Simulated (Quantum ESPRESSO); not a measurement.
**Ruthenium (P6_3/mmc): phonons by level of theory**

Wanted: the same phonon run on Ruthenium (P6_3/mmc) at several levels.

Main program and level: Quantum ESPRESSO 7.5; DFT LDA, scalar-relativistic, plane waves, PseudoDojo norm-conserving pseudopotentials.

### 1. The starting structure

Symmetry: P6_3/mmc, No. 194, hexagonal system. The conventional cell has a = 2.706 Å, b = 2.706 Å, c = 4.282 Å, α = 90.00°, β = 90.00°, γ = 120.00°. Nearest to Ru lie 12 Ru at 2.65 to 2.71 Å.

### 2. A probe with smearing

A cheap run with smearing and empty bands tells whether the crystal has a gap, which decides between fixed occupations and smearing later on.

Contents of probe.in:

```
 &control
    calculation='scf',
    prefix='x',
    outdir='./tmp',
    pseudo_dir='./pseudo',
    tprnfor=.true.,
    tstress=.true.,
    verbosity='high',
 /
 &system
    ibrav=4,
    celldm(1)=5.11322095,
    celldm(3)=1.58248947,
    nat=2,
    ntyp=1,
    ecutwfc=88.0,
    occupations='smearing',
    smearing='gaussian',
    degauss=0.01,
 /
 &electrons
    conv_thr=1.0d-07,
    mixing_beta=0.7,
    electron_maxstep=100,
 /
ATOMIC_SPECIES
 Ru    101.0700  Ru.upf
ATOMIC_POSITIONS crystal
 Ru     0.333333333   0.666666667   0.250000000
 Ru     0.666666667   0.333333333   0.750000000
K_POINTS automatic
 9 9 4 0 0 0
```

Launch:

```console
OMP_NUM_THREADS=1 mpirun -n 4 pw.x -nk 4 -in probe.in > probe.out
```

Log:

```text
[banners, grids, parts of the stress and lines that vanish by symmetry left out]
Program PWSCF v.7.5
     bravais-lattice index     =            4
     lattice parameter (alat)  =       5.1132  a.u.
[...]
kinetic-energy cutoff     =      88.0000  Ry
     charge density cutoff     =     352.0000  Ry
     scf convergence threshold =      1.0E-07
[...]
Exchange-correlation= SLA  PW   NOGX NOGC
                           (   1   4   0   0   0   0   0)
[...]
24 Sym. Ops., with inversion, found (12 have fractional translation)
[...]
(     0          1          0      )
                  (     0          0          1      )
[...]
(  0.0000000  1.0000000  0.0000000 )
                  (  0.0000000  0.0000000  1.0000000 )
[...]
(     0         -1          0      )       (  0.0000000 )
[...]
(  0.0000000  0.0000000  1.0000000 )
[...]
(    -1          0          0      )
                  (     0          0          1      )
[...]
( -0.8660254 -0.5000000  0.0000000 )
                  (  0.0000000  0.0000000  1.0000000 )
[...]
number of k points=    36  Gaussian smearing, width (Ry)=  0.0100
[...]
End of self-consistent calculation
[...]
the Fermi energy is    23.5656 ev
!    total energy              =    -404.52623406 Ry
[...]
convergence has been achieved in   7 iterations
[...]
atom    1 type  1   force =     0.00000000   -0.00000000    0.00000000
     atom    2 type  1   force =     0.00000000    0.00000000    0.00000000
[...]
Total force =     0.000000     Total SCF correction =     0.000000
[...]
total   stress  (Ry/bohr**3)                   (kbar)     P=     -113.26
[...]
XML data file, charge density, pseudopotentials, collected wavefunctions

   JOB DONE.
```

The job ended after 5.5 s (4 MPI ranks of Arm Neoverse V1, shared host).

This step gave:

```
volume per atom   : 13.57 Å³
pressure          : -11.33 GPa
gap on the k-mesh : 0 eV
```

No gap opens on this mesh, so smearing is kept; the start stands at -11 GPa.

### 3. Relaxing the cell and atoms

The relaxation runs at a cutoff a fifth above that of the response, since stress converges more slowly with the basis than frequencies do. Forces and stress are brought to rest with tight thresholds.

Contents of relax.in:

```
 &control
    calculation='vc-relax',
    prefix='x',
    outdir='./tmp',
    pseudo_dir='./pseudo',
    tprnfor=.true.,
    tstress=.true.,
    forc_conv_thr=2.0d-05,
    etot_conv_thr=1.0d-07,
    nstep=40,
 /
 &system
    ibrav=4,
    celldm(1)=5.11322095,
    celldm(3)=1.58248947,
    nat=2,
    ntyp=1,
    ecutwfc=106,
    occupations='smearing',
    smearing='mv',
    degauss=0.02,
 /
 &electrons
    conv_thr=1.0d-11,
    mixing_beta=0.7,
    electron_maxstep=100,
 /
 &ions
 /
 &cell
    press_conv_thr=0.2,
 /
ATOMIC_SPECIES
 Ru    101.0700  Ru.upf
ATOMIC_POSITIONS crystal
 Ru     0.333333333   0.666666667   0.250000000
 Ru     0.666666667   0.333333333   0.750000000
K_POINTS automatic
 15 15 8 0 0 0
```

Launch:

```console
OMP_NUM_THREADS=1 mpirun -n 4 pw.x -nk 4 -in relax.in > relax.out
```

Log:

```text
[banners, grids, parts of the stress and lines that vanish by symmetry left out]
[banner, memory and clock lines left out]
Program PWSCF v.7.5

[...]
kinetic-energy cutoff     =     106.0000  Ry
     charge density cutoff     =     424.0000  Ry
     scf convergence threshold =      1.0E-11
[...]
energy convergence thresh.=      1.0E-07
     force convergence thresh. =      2.0E-05
     press convergence thresh. =      2.0E-01
     Exchange-correlation= SLA  PW   NOGX NOGC
                           (   1   4   0   0   0   0   0)
[...]
24 Sym. Ops., with inversion, found (12 have fractional translation)
[...]
number of k points=   135  Marzari-Vanderbilt smearing, width (Ry)=  0.0200
[...]
End of self-consistent calculation
[...]
the Fermi energy is    23.4083 ev
!    total energy              =    -404.52668165 Ry
[...]
convergence has been achieved in   9 iterations
[...]
atom    1 type  1   force =     0.00000000    0.00000000    0.00000000
     atom    2 type  1   force =     0.00000000    0.00000000    0.00000000
     Total force =     0.000000     Total SCF correction =     0.000000
[...]
total   stress  (Ry/bohr**3)                   (kbar)     P=     -116.66
[...]
number of bfgs steps    =   0
[...]
CELL_PARAMETERS (alat=  5.11322095)
[...]
ATOMIC_POSITIONS (crystal)
Ru               0.3333333330        0.6666666670        0.2500000000
Ru               0.6666666670        0.3333333330        0.7500000000
[...]
New effective cutoffs (rho, wfc):  441.93  110.69
[...]
End of self-consistent calculation
[...]
the Fermi energy is    25.2059 ev
!    total energy              =    -404.52773644 Ry
[...]
convergence has been achieved in   8 iterations
[...]
atom    1 type  1   force =     0.00000000    0.00000000   -0.00000000
     atom    2 type  1   force =    -0.00000000   -0.00000000    0.00000000
     Total force =     0.000000     Total SCF correction =     0.000000
[...]
total   stress  (Ry/bohr**3)                   (kbar)     P=      100.40
[...]
number of bfgs steps    =   1
[...]
CELL_PARAMETERS (alat=  5.11322095)
[...]
ATOMIC_POSITIONS (crystal)
Ru               0.3333333330        0.6666666670        0.2500000000
Ru               0.6666666670        0.3333333330        0.7500000000
[...]
New effective cutoffs (rho, wfc):  433.55  108.54
[...]
End of self-consistent calculation
[...]
the Fermi energy is    24.3749 ev
!    total energy              =    -404.52922704 Ry
[...]
convergence has been achieved in   9 iterations
[...]
atom    1 type  1   force =    -0.00000000   -0.00000000   -0.00000000
     atom    2 type  1   force =    -0.00000000   -0.00000000    0.00000000
     Total force =     0.000000     Total SCF correction =     0.000000
[...]
total   stress  (Ry/bohr**3)                   (kbar)     P=       -6.20
[...]
number of bfgs steps    =   2
[...]
CELL_PARAMETERS (alat=  5.11322095)
[...]
ATOMIC_POSITIONS (crystal)
[...]
New effective cutoffs (rho, wfc):  434.06  108.67
[...]
End of self-consistent calculation
[...]
the Fermi energy is    24.4232 ev
!    total energy              =    -404.52923341 Ry
[...]
convergence has been achieved in   7 iterations
[...]
atom    1 type  1   force =    -0.00000000    0.00000000   -0.00000000
     atom    2 type  1   force =     0.00000000   -0.00000000    0.00000000
     Total force =     0.000000     Total SCF correction =     0.000000
[...]
total   stress  (Ry/bohr**3)                   (kbar)     P=       -0.30
[...]
number of bfgs steps    =   3
[...]
CELL_PARAMETERS (alat=  5.11322095)
[...]
ATOMIC_POSITIONS (crystal)
[...]
New effective cutoffs (rho, wfc):  434.09  108.68
[...]
End of self-consistent calculation
[...]
the Fermi energy is    24.4256 ev
!    total energy              =    -404.52923342 Ry
[...]
convergence has been achieved in   5 iterations
[...]
atom    1 type  1   force =    -0.00000000   -0.00000000   -0.00000000
     atom    2 type  1   force =     0.00000000    0.00000000    0.00000000
     Total force =     0.000000     Total SCF correction =     0.000000
[...]
total   stress  (Ry/bohr**3)                   (kbar)     P=        0.00
[...]
bfgs converged in   5 scf cycles and   4 bfgs steps
[...]
End of BFGS Geometry Optimization
     Final enthalpy           =    -404.5292334213 Ry
     File ./tmp/x.bfgs deleted, as requested
[...]
CELL_PARAMETERS (alat=  5.11322095)
[...]
ATOMIC_POSITIONS (crystal)
Ru               0.3333333330        0.6666666670        0.2500000000
Ru               0.6666666670        0.3333333330        0.7500000000
[...]
Final scf calculation at the relaxed structure.
[...]
kinetic-energy cutoff     =     106.0000  Ry
     charge density cutoff     =     424.0000  Ry
     scf convergence threshold =      1.0E-13
[...]
press convergence thresh. =      2.0E-01
     Exchange-correlation= SLA  PW   NOGX NOGC
                           (   1   4   0   0   0   0   0)
[...]
24 Sym. Ops., with inversion, found (12 have fractional translation)
[...]
number of k points=   135  Marzari-Vanderbilt smearing, width (Ry)=  0.0200
[...]
c_bands:  1 eigenvalues not converged
[...]
End of self-consistent calculation
[...]
the Fermi energy is    24.4256 ev
!    total energy              =    -404.52922129 Ry
[...]
convergence has been achieved in   9 iterations
[...]
atom    1 type  1   force =     0.00000000    0.00000000    0.00000000
     atom    2 type  1   force =     0.00000000    0.00000000   -0.00000000
     Total force =     0.000000     Total SCF correction =     0.000000
[...]
total   stress  (Ry/bohr**3)                   (kbar)     P=       -0.05
[...]
XML data file, charge density, pseudopotentials, collected wavefunctions
```

Run time: 3.1 min. Hardware: 4 MPI ranks.

Step by step:

```
step  energy less that of the first step (eV)  largest force (eV/Å)  pressure (GPa)  volume (Å³)
   1                                   0.0000                0.0000          -11.67        27.15
   2                                  -0.0144                0.0000           10.04        25.57
   3                                  -0.0346                0.0000           -0.62        26.27
   4                                  -0.0347                0.0000           -0.03        26.23
   5                                  -0.0347                0.0000            0.00        26.23
   6                                  -0.0346                0.0000           -0.01        26.23
```

```
conventional cell, symmetrised  before  after  change
                         a (Å)   2.706  2.676  -1.1 %
                         b (Å)   2.706  2.676  -1.1 %
                         c (Å)   4.282  4.228  -1.2 %
              volume (Å³/atom)   13.57  13.12  -3.4 %
```

Final coordinates:

```cif
data_structure
_symmetry_space_group_name_H-M 'P 1'
_symmetry_Int_Tables_number 1
_cell_length_a 2.6764
_cell_length_b 2.6764
_cell_length_c 4.2284
_cell_angle_alpha 90.000
_cell_angle_beta 90.000
_cell_angle_gamma 120.000
_cell_volume 26.23
loop_
_atom_site_label
_atom_site_type_symbol
_atom_site_fract_x
_atom_site_fract_y
_atom_site_fract_z
_atom_site_occupancy
Ru1 Ru 0.33333 0.66667 0.25000 1
Ru2 Ru 0.66667 0.33333 0.75000 1
```

The last row of the table of steps is pw.x's closing run on a basis chosen anew for the final cell, so its energy can jump.

This step gave:

- volume per atom: 13.12 Å³
- pressure: -0.004667 GPa

The volume changes by -3.4 % from the cell with which this run began.

### 4. Self-consistent run for the response

Perturbation theory inherits every error of the wavefunctions, so the threshold is set near the limit of the arithmetic. Smearing stays on, as the first look found no gap above 0.3 eV.

Contents of scf.in:

```
 &control
    calculation='scf',
    prefix='x',
    outdir='./tmp',
    pseudo_dir='./pseudo',
    tprnfor=.true.,
    tstress=.true.,
 /
 &system
    ibrav=4,
    celldm(1)=5.05764588,
    celldm(3)=1.57990197,
    nat=2,
    ntyp=1,
    ecutwfc=88.0,
    occupations='smearing',
    smearing='mv',
    degauss=0.02,
 /
 &electrons
    conv_thr=1.0d-12,
    mixing_beta=0.7,
    electron_maxstep=100,
 /
ATOMIC_SPECIES
 Ru    101.0700  Ru.upf
ATOMIC_POSITIONS crystal
 Ru     0.333333333   0.666666667   0.250000000
 Ru     0.666666667   0.333333333   0.750000000
K_POINTS automatic
 16 16 8 0 0 0
```

Launch:

```console
OMP_NUM_THREADS=1 mpirun -n 4 pw.x -nk 4 -in scf.in > scf.out
```

Log:

```text
[banners, grids, parts of the stress and lines that vanish by symmetry left out]
[banner, memory and clock lines left out]
Program PWSCF v.7.5

[...]
kinetic-energy cutoff     =      88.0000  Ry
     charge density cutoff     =     352.0000  Ry
     scf convergence threshold =      1.0E-12
[...]
Exchange-correlation= SLA  PW   NOGX NOGC
                           (   1   4   0   0   0   0   0)
[...]
24 Sym. Ops., with inversion, found (12 have fractional translation)
[...]
number of k points=   150  Marzari-Vanderbilt smearing, width (Ry)=  0.0200
[...]
End of self-consistent calculation
[...]
the Fermi energy is    24.4503 ev
!    total energy              =    -404.52914756 Ry
[...]
convergence has been achieved in  10 iterations
[...]
atom    1 type  1   force =     0.00000000    0.00000000    0.00000000
     atom    2 type  1   force =     0.00000000    0.00000000    0.00000000
     Total force =     0.000000     Total SCF correction =     0.000000
[...]
total   stress  (Ry/bohr**3)                   (kbar)     P=       -0.12
[...]
XML data file, charge density, pseudopotentials, collected wavefunctions
```

The job ended after 26 s (4 MPI ranks; 1.7 min of CPU time).

Numbers from this step:

```yaml
pressure: -0.01133 GPa
```

The cell stands at -0.011 GPa, close enough for phonons.

### 5. Zone-centre response

At q = 0 one unit cell holds all displacements; symmetry groups them into irreducible representations that are solved one by one. With smeared occupations no response to a homogeneous field can be asked.

Contents of ph.in:

```
phonons
 &inputph
    prefix='x',
    outdir='./tmp',
    fildyn='g.dyn',
    tr2_ph=1.0d-18,
    alpha_mix(1)=0.4,
    nmix_ph=8,
 /
0.000000000000 0.000000000000 0.000000000000
```

Launch:

```console
OMP_NUM_THREADS=1 mpirun -n 4 ph.x -nk 4 -in ph.in > ph.out
```

Log:

```text
[banners, grids, parts of the stress and lines that vanish by symmetry left out]
[banner, memory and clock lines left out]
Program PHONON v.7.5

     ./tmp/x.save/

     IMPORTANT: XC functional enforced from input :
     Exchange-correlation= PW
                           (   1   4   0   0   0   0   0)
     Any further DFT definition will be discarded
     Please, verify this is what you really want

     G-vector sticks info

     Reading collected, re-writing distributed wavefunctions in ./tmp/

     Number and degeneracy of irreps per q-point
       N         xq(1)         xq(2)         xq(3)   N irreps
       1   0.000000000   0.000000000   0.000000000       4
        1   2   1   2

     Calculation of q =    0.0000000   0.0000000   0.0000000

Possibly too few bands at point    5   0.00000   0.00000  -0.31648

Possibly too few bands at point   10   0.00000   0.07217  -0.31648

     phonons

     bravais-lattice index     =            4
     lattice parameter (alat)  =       5.0576  a.u.
     unit-cell volume          =     177.0134 (a.u.)^3
     number of atoms/cell      =            2
     number of atomic types    =            1
     kinetic-energy cut-off    =      88.0000  Ry
     charge density cut-off    =     352.0000  Ry
     convergence threshold     =      1.0E-18
     beta                      =       0.4000
     number of iterations used =            8
     Exchange-correlation= PW
                           (   1   4   0   0   0   0   0)

     celldm(1)=    5.05765  celldm(2)=    0.00000  celldm(3)=    1.57990
     celldm(4)=    0.00000  celldm(5)=    0.00000  celldm(6)=    0.00000

     crystal axes: (cart. coord. in units of alat)
               a(1) = (  1.0000  0.0000  0.0000 )
               a(2) = ( -0.5000  0.8660  0.0000 )
               a(3) = (  0.0000  0.0000  1.5799 )

     reciprocal axes: (cart. coord. in units 2 pi/alat)
               b(1) = (  1.0000  0.5774 -0.0000 )
               b(2) = (  0.0000  1.1547  0.0000 )
               b(3) = (  0.0000 -0.0000  0.6330 )

     Atoms inside the unit cell:

     Cartesian axes

     site n.  atom      mass           positions (alat units)
        1  Ru    101.0700   tau(    1) = (   -0.00000    0.57735    0.39498  )
        2  Ru    101.0700   tau(    2) = (    0.50000    0.28868    1.18493  )

     Computing dynamical matrix for
                    q = (   0.0000000   0.0000000   0.0000000 )

     25 Sym.Ops. (with q -> -q+G )

     G cutoff =  228.0761  (  19739 G-vectors)     FFT grid: ( 32, 32, 48)

     number of k points=   150  Marzari-Vanderbilt smearing, width (Ry)=  0.0200

     PseudoPot. # 1 for Ru read from file:
     ./pseudo/Ru.upf
     Pseudo is Norm-conserving + core correction, Zval = 16.0
     Using radial grid of 1548 points,  6 beta functions with:
                l(1) =   0
                l(2) =   0
                l(3) =   1
                l(4) =   1
                l(5) =   2
                l(6) =   2

     Mode symmetry, D_6h(6/mmm) point group:

     Atomic displacements:
     There are    4 irreducible representations

     Representation     1      1 modes -  To be done

     Representation     2      2 modes -  To be done

     Representation     3      1 modes -  To be done

     Representation     4      2 modes -  To be done

     Alpha used in Ewald sum =   2.8000

     Representation #   1 mode #   1

     Self-consistent Calculation
      iter #   1   av.it.:   9.2
      thresh= 1.000E-02 alpha_mix =  0.400 |ddv_scf|^2 =  1.030E-03
      iter #   2   av.it.:  10.4
      thresh= 3.209E-03 alpha_mix =  0.400 |ddv_scf|^2 =  1.189E-04
      iter #   3   av.it.:  10.0
      thresh= 1.090E-03 alpha_mix =  0.400 |ddv_scf|^2 =  1.902E-07
      iter #   4   av.it.:  11.5
      thresh= 4.361E-05 alpha_mix =  0.400 |ddv_scf|^2 =  2.918E-09
      iter #   5   av.it.:  11.3
      thresh= 5.402E-06 alpha_mix =  0.400 |ddv_scf|^2 =  2.775E-10
      iter #   6   av.it.:  11.9
      thresh= 1.666E-06 alpha_mix =  0.400 |ddv_scf|^2 =  3.713E-12
      iter #   7   av.it.:  12.0
      thresh= 1.927E-07 alpha_mix =  0.400 |ddv_scf|^2 =  1.908E-14
      iter #   8   av.it.:  11.8
      thresh= 1.381E-08 alpha_mix =  0.400 |ddv_scf|^2 =  4.147E-15
      iter #   9   av.it.:  11.7
      thresh= 6.440E-09 alpha_mix =  0.400 |ddv_scf|^2 =  3.103E-18
      iter #  10   av.it.:  12.2
      thresh= 1.762E-10 alpha_mix =  0.400 |ddv_scf|^2 =  4.104E-19

     End of self-consistent calculation

     Convergence has been achieved

     Representation #   2 modes #   2   3

     Self-consistent Calculation
      iter #   1   av.it.:   8.6
      thresh= 1.000E-02 alpha_mix =  0.400 |ddv_scf|^2 =  7.980E-06
      iter #   2   av.it.:  11.7
      thresh= 2.825E-04 alpha_mix =  0.400 |ddv_scf|^2 =  7.455E-07
      iter #   3   av.it.:  12.2
      thresh= 8.634E-05 alpha_mix =  0.400 |ddv_scf|^2 =  8.964E-09
      iter #   4   av.it.:  13.2
      thresh= 9.468E-06 alpha_mix =  0.400 |ddv_scf|^2 =  1.556E-10
[...]
End of self-consistent calculation

     Convergence has been achieved

     Representation #   3 mode #   4

     Self-consistent Calculation
[...]
End of self-consistent calculation

     Convergence has been achieved

     Representation #   4 modes #   5   6

     Self-consistent Calculation
[...]
iter #   4   av.it.:  13.2
      thresh= 9.367E-06 alpha_mix =  0.400 |ddv_scf|^2 =  8.668E-11
      iter #   5   av.it.:  12.8
      thresh= 9.310E-07 alpha_mix =  0.400 |ddv_scf|^2 =  1.245E-11
      iter #   6   av.it.:  12.9
      thresh= 3.528E-07 alpha_mix =  0.400 |ddv_scf|^2 =  3.812E-13
      iter #   7   av.it.:  13.6
      thresh= 6.174E-08 alpha_mix =  0.400 |ddv_scf|^2 =  7.466E-15
      iter #   8   av.it.:  13.4
      thresh= 8.641E-09 alpha_mix =  0.400 |ddv_scf|^2 =  3.240E-17
      iter #   9   av.it.:  13.1
      thresh= 5.692E-10 alpha_mix =  0.400 |ddv_scf|^2 =  3.778E-18
      iter #  10   av.it.:  13.5
      thresh= 1.944E-10 alpha_mix =  0.400 |ddv_scf|^2 =  3.865E-21

     End of self-consistent calculation

     Convergence has been achieved

     Number of q in the star =    1
     List of q in the star:
          1   0.000000000   0.000000000   0.000000000

     Diagonalizing the dynamical matrix

     q = (    0.000000000   0.000000000   0.000000000 )

 **************************************************************************
     freq (    1) =      -0.020742 [THz] =      -0.691885 [cm-1]
     freq (    2) =      -0.018023 [THz] =      -0.601170 [cm-1]
     freq (    3) =      -0.018023 [THz] =      -0.601170 [cm-1]
     freq (    4) =       6.218326 [THz] =     207.421033 [cm-1]
     freq (    5) =       6.218326 [THz] =     207.421033 [cm-1]
     freq (    6) =       8.172506 [THz] =     272.605443 [cm-1]
 **************************************************************************

     Mode symmetry, D_6h(6/mmm) point group:

     freq (   1-   1) =         -0.7  [cm-1]   --> A_2u            I
     freq (   2-   3) =         -0.6  [cm-1]   --> E_1u            I
     freq (   4-   5) =        207.4  [cm-1]   --> E_2g            R
     freq (   6-   6) =        272.6  [cm-1]   --> B_1g
```

It took 7.1 min on 4 MPI ranks.

Read from the output:

```yaml
largest_acoustic_frequency_at_the_zone_centre_before_the_sum_rule: -0.69 cm⁻¹
highest_optical_zone_centre_mode_no_lo_to_term: 272.6 cm⁻¹
lowest_optical_zone_centre_mode: 207.4 cm⁻¹
```

The acoustic modes at Γ come out as far as 0.7 cm⁻¹ from zero, where they should vanish, a small numerical error.

[end of part 1 of 3]

[Host names and launcher messages were left out of these logs when they were recorded.]

[Logs are printed without paths, hosts, clocks, repeated set-up lines and the standing remarks that a program may print on its own settings, such as how far it seeks lower states.]

[Hosts, paths, dates, database ids (printed as entryN), source tags and the programs' standing remarks are cut or masked in the printed files.]
